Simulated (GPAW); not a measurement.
Two runs on KF (Pm-3m).

Symmetry: Pm-3m, No. 221, cubic system. The conventional cell has a = 3.259 Å, b = 3.259 Å, c = 3.259 Å, α = 90.00°, β = 90.00°, γ = 90.00°. Nearest to K lie 8 F at 2.82 Å. Nearest to F lie 8 K at 2.82 Å. Farther neighbours and most contacts between anions are not listed.

```
K F
1.0
     3.25895    0.00000    0.00000
     0.00000    3.25895    0.00000
     0.00000    0.00000    3.25895
K F
1 1
Direct
  0.00000 0.00000 0.00000
  0.50000 0.50000 0.50000
```

The cell and positions are those that the Materials Project relaxed with its own functionals (PBE, PBE+U or r2SCAN), kept fixed. This is not the form that KF usually takes at ambient conditions.

The first (GPAW, G0W0 on LDA, PAW, 4×4×4 mesh, 109 bands, screening to 125 eV, Godby-Needs plasmon pole) moved the gap on the mesh from 5.92 eV to 9.61 eV.

What gap does the second give (GPAW, G0W0 with rALDA vertex on LDA, PAW, 4×4×4 mesh, 51 bands, screening to 75 eV, Godby-Needs plasmon pole)?

9.80 eV, that is +0.19 eV from the first. 

These stock PAW sets were not made for GW.

In the G0W0 with rALDA vertex run levels were corrected at 2 k points alone, so a gap called «on the mesh» is the least over those, and an edge elsewhere would be missed.

Wall times in the study that this comes from, which may hold more runs than are used here (GPAW, LDA, KF, 2 atoms, k-mesh 4×4×4, cutoff 600 eV), all on 4 MPI ranks of Arm Neoverse V1, shared host:

| run | bands | screening cutoff | frequencies | wall time |
| --- | --- | --- | --- | --- |
| states at fixed density | 119 | – | – | 8.6 s |
| GW | 109 | 125 eV | plasmon pole | 66 s |
| GW | 51 | 75 eV | plasmon pole | 18 s |

Each time is that of one step. Some steps read the files of earlier runs, which need not all be listed here.

[Paths, hosts, dates, memory and timing lines, banners, echoed tables and standing remarks are left out of the program output.]

[Logs are printed without paths, hosts, clocks, repeated set-up lines and the standing remarks that a program may print on its own settings, such as how far it seeks lower states.]

[Runs of the session that timed out or met a known fault of the program may be left out.]

[Hosts, paths, dates, database ids (printed as entryN), source tags and the programs' standing remarks are cut or masked in the printed files.]
